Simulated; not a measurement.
**C_i (8-fold void) (0) in a 54-atom cell of CaC2 (C2/m)**

Wanted: the geometry of C_i (8-fold void) at charge 0 in CaC2 (C2/m), and the states that it brings. We take a cell of 54 host atoms with 1 C put in.

Main program and level: unnamed code; plane-wave PAW DFT, PBEsol; relaxation and single points of a defect supercell.

## Step 1: Starting point

The cell holds 55 atoms: 18 Ca and 37 C. Cell: a = 12.025 Å, b = 12.025 Å, c = 7.345 Å, α = 104.8°, β = 104.8°, γ = 56.2°. It derives from CaC2 (space group C2/m). Nearest the centre at fractional (0.195, 0.861, 0.385): C55 at 0.00 Å, C16 at 2.30 Å, C52 at 2.30 Å, C10 at 2.30 Å, C17 at 2.30 Å, C3 at 2.31 Å, C33 at 2.31 Å, Ca2 at 2.40 Å.

Structure file:

```xyz
55
Lattice="10.6062 -5.6665 0.0046 10.6062 5.6665 0.0046 -2.1349 0.0000 7.0281" Properties=species:S:1:pos:R:3 pbc="T T T"
Ca    4.0432    0.0000    5.2973
Ca    0.8927    0.0000    1.7339
C    -0.6396    0.0000    3.9738
C     5.5755    0.0000    3.0574
C     3.0621    0.0000    0.4159
C     1.8738    0.0000    6.6153
Ca    7.5786    1.8888    5.2988
Ca    4.4281    1.8888    1.7354
C     2.8958    1.8888    3.9754
C     9.1109    1.8888    3.0589
C     6.5975    1.8888    0.4174
C     5.4092    1.8888    6.6168
Ca   11.1140    3.7777    5.3004
Ca    7.9635    3.7777    1.7369
C     6.4312    3.7777    3.9769
C    12.6463    3.7777    3.0604
C    10.1329    3.7777    0.4190
C     8.9446    3.7777    6.6183
Ca    7.5786   -1.8888    5.2988
Ca    4.4281   -1.8888    1.7354
C     2.8958   -1.8888    3.9754
C     9.1109   -1.8888    3.0589
C     6.5975   -1.8888    0.4174
C     5.4092   -1.8888    6.6168
Ca   11.1140    0.0000    5.3004
Ca    7.9635    0.0000    1.7369
C     6.4312    0.0000    3.9769
C    12.6463    0.0000    3.0604
C    10.1329    0.0000    0.4190
C     8.9446    0.0000    6.6183
Ca   14.6494    1.8888    5.3019
Ca   11.4989    1.8888    1.7385
C     9.9666    1.8888    3.9784
C    16.1817    1.8888    3.0619
C    13.6683    1.8888    0.4205
C    12.4800    1.8888    6.6199
Ca   11.1140   -3.7777    5.3004
Ca    7.9635   -3.7777    1.7369
C     6.4312   -3.7777    3.9769
C    12.6463   -3.7777    3.0604
C    10.1329   -3.7777    0.4190
C     8.9446   -3.7777    6.6183
Ca   14.6494   -1.8888    5.3019
Ca   11.4989   -1.8888    1.7385
C     9.9666   -1.8888    3.9784
C    16.1817   -1.8888    3.0619
C    13.6683   -1.8888    0.4205
C    12.4800   -1.8888    6.6199
Ca   18.1848    0.0000    5.3034
Ca   15.0343    0.0000    1.7400
C    13.5020    0.0000    3.9800
C    19.7171    0.0000    3.0635
C    17.2037    0.0000    0.4220
C    16.0154    0.0000    6.6214
C    10.3772    3.7777    2.7108
```

The host's dielectric constants go in as inputs: principal values (3.70, 4.21, 4.34) for the electrons alone, principal values (8.41, 9.15, 10.14) with the ions, computed on the host (DFPT, PBEsol).

The cell's shortest repeat is 7.3 Å.

## Step 2: Geometry, PBEsol

Each atom starts 0.05 Å or so off its site in a random direction: a symmetric start keeps its symmetry, and would miss off-centre moves and Jahn–Teller distortions. Forces are taken at one point at (¼, ¼, ¼).

q0.relax/input.yaml

```yaml
crystal:
  lattice:
    - [3.53540425, -1.88882791, 0.00153116]
    - [3.53540425, 1.88882791, 0.00153116]
    - [-2.13491244, 0.0, 7.02812814]
  atoms:
    - { symbol: Ca, position: [0.79928754, 0.79928754, 0.75338206] }
    - { symbol: Ca, position: [0.20071246, 0.20071246, 0.24661794] }
    - { symbol: C, position: [0.08025502, 0.08025502, 0.56538377] }
    - { symbol: C, position: [0.91974498, 0.91974498, 0.43461623] }
    - { symbol: C, position: [0.45087502, 0.45087502, 0.05898271] }
    - { symbol: C, position: [0.54912498, 0.54912498, 0.94101729] }
  supercell: [3, 3, 1]
  defects:
    - { interstitial: { symbol: C, position: [0.194618, 0.861285, 0.385012] } }
basis:
  ecutwfc: 420
  xc_grid: 2
hamiltonian:
  xc: pbesol
kpoints:
  mp_grid: { grid: [1, 1, 1], shift: [0.25, 0.25, 0.25] }
scf:
  occupations: { method: fixed }
  max_iter: 80
output:
  forces: true
  charged_corrections:
    epsilon: [[4.32, 0.0, -0.05], [0.0, 3.7, 0.0], [-0.05, 0.0, 4.23]]
    static_epsilon: [[8.89, 0.0, 0.78], [0.0, 9.15, 0.0], [0.78, 0.0, 9.66]]
relax:
  f_tol: 0.01
  max_steps: 80
  random_displacement: { amplitude: 0.05, seed: 7242 }
checkpoint:
  write: "../q0.relax.run"
  compress: false
  write_wavefunctions: true
  write_every: 100000
```

Launch:

```sh
> dft run input.yaml --threads 2 --pin off --max-ram 3768MiB --backend cpu --events-out ev --progress --plain --runs-dir out
```

Numbers of over 12 decimals in the logs are rounded to 6 here.

The program printed:

```text
[... repeated set-up lines and file paths are left out, and long positions are rounded to six places ...]
Engine: dft, aarch64-unknown-linux-gnu
Pseudopotentials: kind: paw
Pseudopotential: Ca, paw, valence charge 10, recommended cutoff 420 eV (normal), Ca.paw
Pseudopotential: C, paw, valence charge 4, recommended cutoff 420 eV (normal), C.paw
Functional definition: PBEsol
  exchange = pbesol_x
  correlation = pbesol_c
Crystal: 55 atoms, lattice volume = 844.891 Å³
Basis set: ecut = 420 eV, 16489 PW (Γ), exchange–correlation on 162×162×100 points (8 copies of the dense FFT grid, shifted against one another)
Bands: 219, of which v1, the nominal top of the filled ones, is band 164 counted from 1 (163 counted from 0)
Symmetry: 1 space group operations
k-points: 1
Non-local potential: Ca, projectors of the file, l = 0: 3, l = 1: 2, l = 2: 2
Non-local potential: C, projectors of the file, l = 0: 2, l = 1: 2, l = 2: 1
PAW form: soft (Blöchl's): semilocal exchange-correlation on the pseudo side does not see the compensation charge
PAW frozen core: Ca, regenerated for the run's functional, and the local potential with it (the file was generated under x = pbe(κ = 0.804, μ = 0.219515), c = pbe(β = 0.066725))
PAW frozen core: C, regenerated for the run's functional, and the local potential with it (the file was generated under x = pbe(κ = 0.804, μ = 0.219515), c = pbe(β = 0.066725))
PAW one-centre angular grid: Ca, 110 points (default); XC on 64 Gauss nodes
PAW one-centre angular grid: C, 110 points (default); XC on 64 Gauss nodes
Initial density: superposition of atomic densities (neutral atoms: chi_scale 0, normalization atom), corrected by the library's trained network
Initial wavefunctions: pseudopotential atomic-orbital guess
Functional: x = pbesol(κ = 0.804, μ = 0.123457), c = pbesol(β = 0.046)
SCF iter   1: F=—  HF=-41402.691172 eV  |F-HF|=—  |Δ(HF+E_count)|=         —  Δρ=9.56e-3  dr2=7.58e-1  ethr=1.77e-3  ⟨swp⟩=5.0  Hψ=649  notcnv=0  defer=52
preconditioner: auto → Resta (q_TF=auto, 2.330 Å⁻¹)  ε∞=3.1  [insulator: Δε(μ)=0.646 eV  Ē_g=14.892 eV  n_scr=182 (ndim 8)  ℏωp=21.8 eV  f_vac=0.000  ε∞_Penn≈3.1]
SCF iter   2: F=—  HF=-41402.509721 eV  |F-HF|=—  |Δ(HF+E_count)|=   1.81e-1  Δρ=4.36e-3  dr2=1.19e-1  ethr=2.31e-4  ⟨swp⟩=3.0  Hψ=304  notcnv=0  defer=53
SCF iter   3: F=—  HF=-41402.489870 eV  |F-HF|=—  |Δ(HF+E_count)|=   1.99e-2  Δρ=1.39e-3  dr2=2.18e-2  ethr=3.62e-5  ⟨swp⟩=2.0  Hψ=254  notcnv=0  defer=53
SCF iter   4: F=—  HF=-41402.487508 eV  |F-HF|=—  |Δ(HF+E_count)|=   2.36e-3  Δρ=5.34e-4  dr2=3.12e-3  ethr=6.65e-6  ⟨swp⟩=3.0  Hψ=256  notcnv=0  defer=53
SCF iter   5: F=—  HF=-41402.487418 eV  |F-HF|=—  |Δ(HF+E_count)|=   8.97e-5  Δρ=2.23e-4  dr2=5.72e-4  ethr=9.50e-7  ⟨swp⟩=2.0  Hψ=247  notcnv=0  defer=53
SCF iter   6: F=—  HF=-41402.488426 eV  |F-HF|=—  |Δ(HF+E_count)|=   1.01e-3  Δρ=9.08e-5  dr2=8.51e-5  ethr=1.75e-7  ⟨swp⟩=2.0  Hψ=300  notcnv=0  defer=50
SCF iter   7: F=—  HF=-41402.488445 eV  |F-HF|=—  |Δ(HF+E_count)|=   1.87e-5  Δρ=3.83e-5  dr2=1.73e-5  ethr=2.60e-8  ⟨swp⟩=2.0  Hψ=253  notcnv=0  defer=50
SCF iter   8: F=-41402.488447 eV  HF=-41402.488447 eV  |F-HF|=4.59e-7  |Δ(HF+E_count)|=   2.32e-6  Δρ=1.07e-5  dr2=1.23e-6  ethr=7.62e-10  ⟨swp⟩=3.0  Hψ=660  notcnv=0
SCF 1 converged in 8 iterations: F = -41402.488447 eV  dr2 = 1.23e-6
  greatest PAW one-centre occupation: 0.996 electrons in one spin orbital (limit 2), on the Ca atom at site 42 (counted from 0), in its partial waves of l = 0
relax step   1: F+E_penalty+E_count = -41402.48844741 eV  Δ(F+E_penalty+E_count) = +0.000e0 eV  max|allowed force component| = 5.029e0 eV/Å  Δτ_max = 0.0000 Å  (8 SCF iters, dr2 threshold 2.50e-6 eV, accepted)
[... the SCF cycles and remarks between the steps are left out from here to the last step ...]
relax step   2: F+E_penalty+E_count = -41404.60270393 eV  Δ(F+E_penalty+E_count) = -2.114e0 eV  max|allowed force component| = 1.892e0 eV/Å  Δτ_max = 0.1995 Å  (6 SCF iters, dr2 threshold 1.00e-4 eV, accepted)
relax step   3: F+E_penalty+E_count = -41405.75876699 eV  Δ(F+E_penalty+E_count) = -1.156e0 eV  max|allowed force component| = 1.011e0 eV/Å  Δτ_max = 0.2000 Å  (7 SCF iters, dr2 threshold 1.00e-4 eV, accepted)
relax step   4: F+E_penalty+E_count = -41406.48206007 eV  Δ(F+E_penalty+E_count) = -7.233e-1 eV  max|allowed force component| = 6.449e-1 eV/Å  Δτ_max = 0.1980 Å  (6 SCF iters, dr2 threshold 1.00e-4 eV, accepted)
relax step   5: F+E_penalty+E_count = -41406.60185738 eV  Δ(F+E_penalty+E_count) = -1.198e-1 eV  max|allowed force component| = 4.190e-1 eV/Å  Δτ_max = 0.1589 Å  (6 SCF iters, dr2 threshold 1.00e-4 eV, accepted)
relax step   6: F+E_penalty+E_count = -41406.64311240 eV  Δ(F+E_penalty+E_count) = -4.126e-2 eV  max|allowed force component| = 1.818e-1 eV/Å  Δτ_max = 0.0464 Å  (5 SCF iters, dr2 threshold 7.15e-5 eV, accepted)
relax step   7: F+E_penalty+E_count = -41406.65248993 eV  Δ(F+E_penalty+E_count) = -9.378e-3 eV  max|allowed force component| = 9.210e-2 eV/Å  Δτ_max = 0.0229 Å  (6 SCF iters, dr2 threshold 6.22e-6 eV, accepted)
relax step   8: F+E_penalty+E_count = -41406.65455876 eV  Δ(F+E_penalty+E_count) = -2.069e-3 eV  max|allowed force component| = 6.883e-2 eV/Å  Δτ_max = 0.0076 Å  (5 SCF iters, dr2 threshold 1.60e-6 eV, accepted)
relax step   9: F+E_penalty+E_count = -41406.65513662 eV  Δ(F+E_penalty+E_count) = -5.779e-4 eV  max|allowed force component| = 1.251e-1 eV/Å  Δτ_max = 0.0101 Å  (5 SCF iters, dr2 threshold 1.22e-6 eV, accepted)
relax step  10: F+E_penalty+E_count = -41406.65603770 eV  Δ(F+E_penalty+E_count) = -9.011e-4 eV  max|allowed force component| = 4.006e-2 eV/Å  Δτ_max = 0.0053 Å  (4 SCF iters, dr2 threshold 8.74e-6 eV, accepted)
relax step  11: F+E_penalty+E_count = -41406.65636107 eV  Δ(F+E_penalty+E_count) = -3.234e-4 eV  max|allowed force component| = 2.582e-2 eV/Å  Δτ_max = 0.0033 Å  (6 SCF iters, dr2 threshold 1.65e-7 eV, accepted)
relax step  12: F+E_penalty+E_count = -41406.65661652 eV  Δ(F+E_penalty+E_count) = -2.555e-4 eV  max|allowed force component| = 1.567e-2 eV/Å  Δτ_max = 0.0056 Å  (6 SCF iters, accepted)
relax step  13: F+E_penalty+E_count = -41406.65675685 eV  Δ(F+E_penalty+E_count) = -1.403e-4 eV  max|allowed force component| = 1.847e-2 eV/Å  Δτ_max = 0.0114 Å  (6 SCF iters, accepted)
relax step  14: F+E_penalty+E_count = -41406.65682503 eV  Δ(F+E_penalty+E_count) = -6.818e-5 eV  max|allowed force component| = 6.541e-3 eV/Å  Δτ_max = 0.0041 Å  (6 SCF iters, dr2 threshold 1.26e-7 eV, accepted)
iter 1 solved again at ethr=5.25e-12 eV; its pass at ethr=3.10e-3 eV (dr2=1.72e-8 eV) is discarded
SCF iter   1: F=—  HF=-41406.656847 eV  |F-HF|=—  |Δ(HF+E_count)|=         —  Δρ=1.56e-6  dr2=1.73e-8  ethr=5.25e-12  ⟨swp⟩=1.0  Hψ=505  notcnv=0  defer=50
SCF iter   2: F=-41406.656825 eV  HF=-41406.656825 eV  |F-HF|=2.18e-9  |Δ(HF+E_count)|=   2.21e-5  Δρ=8.84e-7  dr2=5.83e-9  ethr=5.25e-12  ⟨swp⟩=4.0  Hψ=562  notcnv=0
SCF 15 converged in 2 iterations: F = -41406.656825 eV  dr2 = 5.83e-9
relax step  15: F+E_penalty+E_count = -41406.65682503 eV  Δ(F+E_penalty+E_count) = -3.158e-9 eV  max|allowed force component| = 6.539e-3 eV/Å  Δτ_max = 0.0000 Å  (2 SCF iters, accepted)
NSCF: frozen V_eff on 1 k-points
the band table was solved once a step of the walk had ended and its energy, with any forces and stress, was formed, with the checks that follow a solve (1107 applications of the Hamiltonian). They found nothing against the state; [...]
SCF converged after 2 iterations
Free energy (F): -41406.656825 eV
Harris-Foulkes:  -41406.656825 eV  (|F-HF|=2.18e-9)
Internal energy: -41406.656825 eV  (E = F + TS)
E sigma→0 (E₀):  -41406.656825 eV
Fermi energy:    6.050040 eV
--- Per-component energies (eV) ---
  E_band       = -2636.200750
  E_kinetic    = 8204.285648
  E_local      = -17377.971316  (includes V_loc(G=0)·N_el)
  E_nonlocal   = 2200.546219
  E_hartree    = 5477.791281
  E_xc         = -4180.873020
  E_vxc        = -5220.646874  (∫ρ·V_xc dr)
  E_paw        = -18575.215056  (= ΣΔE_a)
  E_vpaw       = -1397.997025  (= ΣTr[D̂ρ^β])
  E_aug_tail   = 0.000148  (compensation charges beyond the density's cutoff)
  E_ewald      = -17158.139743
  E_core_change = 2.919016  (= ΣΔE_core)
  E_smearing   = -0.000000  (= −TS)
  E_closure    = 0.000000  (closes the sum)
  Σ components = -41406.656825   (vs F -41406.656825, Δ=0.00e0)
--- Forces (eV/Å), atoms counted from 1 ---
  atom   1  Ca     0.00187709    -0.00240376     0.00003072
  atom   2  Ca    -0.00515777     0.00358060    -0.00653856
  atom   3  C      0.00154589    -0.00177309     0.00082057
  [... 6 atoms left out ...]
  atom  10  C      0.00307812    -0.00181946    -0.00032084
  [... 3 atoms left out ...]
  atom  14  Ca     0.00234221    -0.00155304     0.00335109
  [... 1 atom left out ...]
  atom  16  C      0.00151302     0.00075811     0.00536510
  atom  17  C      0.00202628     0.00029781    -0.00078460
  [... 14 atoms left out ...]
  atom  32  Ca    -0.00541343    -0.00385435    -0.00465028
  atom  33  C      0.00014255     0.00243702    -0.00070059
  [... 18 atoms left out ...]
  atom  52  C      0.00000514     0.00214801    -0.00366839
  [... 2 atoms left out ...]
  atom  55  C     -0.00354467    -0.00001462     0.00160268
  max |Σ_I F_I| component: 2.75e-5 eV/Å
--- Band table (eV) ---
  k-point 0: bands = ["-33.7588", "-33.7557", "-33.7205", "-33.7175", [... 211 left out ...] "11.4711", "11.5068", "11.5612", "11.5703"]
--- Relaxed structure (15 steps of the walk, 15 accepted, 0 SCFs on fresh bases) ---
  F+E_penalty+E_count = -41406.65682503 eV   max|allowed force component| = 6.539e-3 eV/Å
  atoms:
    - { symbol: Ca, position: [0.267188, 0.267659, 0.750673] }
    - { symbol: Ca, position: [0.084519, 0.050785, 0.245731] }
    - { symbol: C, position: [0.067001, -0.013439, 0.572334] }
    [... 6 atoms left out ...]
    - { symbol: C, position: [0.261766, 0.680947, 0.436026] }
    [... 3 atoms left out ...]
    - { symbol: Ca, position: [0.058089, 0.725408, 0.211022] }
    [... 1 atom left out ...]
    - { symbol: C, position: [0.317872, 0.984738, 0.424103] }
    - { symbol: C, position: [0.143436, 0.810675, 0.019566] }
    [... 14 atoms left out ...]
    - { symbol: Ca, position: [0.383631, 0.751600, 0.245501] }
    - { symbol: C, position: [0.319288, 0.734250, 0.572251] }
    [... 18 atoms left out ...]
    - { symbol: C, position: [1.013760, 0.929012, 0.436096] }
    [... 2 atoms left out ...]
    - { symbol: C, position: [0.182375, 0.849529, 0.436825] }
```

Elapsed: 2.6 min, on 2 threads of Arm Neoverse V2, shared host; peak memory 1.3 GiB; 5.1 min of CPU time.

Step by step:

```tsv
step	energy less that of the first step (eV)	largest force component (eV/Å)
1	0.0000	5.0289
2	-2.1143	1.8924
3	-3.2703	1.0107
4	-3.9936	0.6449
5	-4.1134	0.4190
6	-4.1547	0.1818
7	-4.1640	0.0921
8	-4.1661	0.0688
9	-4.1667	0.1251
10	-4.1676	0.0401
11	-4.1679	0.0258
12	-4.1682	0.0157
13	-4.1683	0.0185
14	-4.1684	0.0065
15	-4.1684	0.0065
```

The atoms that moved most (Å, from the sites as typed, ahead of the random displacement, the mean shift of all atoms taken out):

```tsv
atom	dx	dy	dz	length
C55	-0.362	-0.001	0.367	0.515
C52	-0.040	-0.484	0.013	0.485
C10	-0.040	0.483	0.012	0.485
C3	-0.011	-0.459	0.051	0.462
C33	-0.011	0.459	0.051	0.462
C17	-0.052	0.000	-0.275	0.279
Ca13	0.232	0.000	0.155	0.279
C16	0.267	-0.002	-0.071	0.276
```

The largest force component ends at 0.0065 eV/Å, within the tolerance of 0.01 eV/Å. The energy fell by 4.17 eV, counted from the randomly displaced start.

Neighbours of C55 at the end:

```tsv
atom	distance (Å)
C10	1.693
C52	1.693
C33	1.718
C3	1.719
Ca2	2.634
Ca32	2.635
Ca14	2.675
Ca13	2.725
```

Among the atoms that came to bonding distance: C3–C55 1.72 Å (from 2.31); C10–C55 1.69 Å (from 2.30); C33–C55 1.72 Å (from 2.31).

(Continued in part 2 of 2.)

[Logs are printed without paths, hosts, clocks, repeated set-up lines and the standing remarks that a program may print on its own settings, such as how far it seeks lower states.]

[Hosts, paths, dates, database ids (printed as entryN), source tags and the programs' standing remarks are cut or masked in the printed files.]

[A defect's name tells the site on which it was built; relaxed atoms can leave that site.]

[For some hosts the program warned that the k-mesh of the response run may be too coarse for force constants and the static dielectric constant; such warnings are not shown here.]
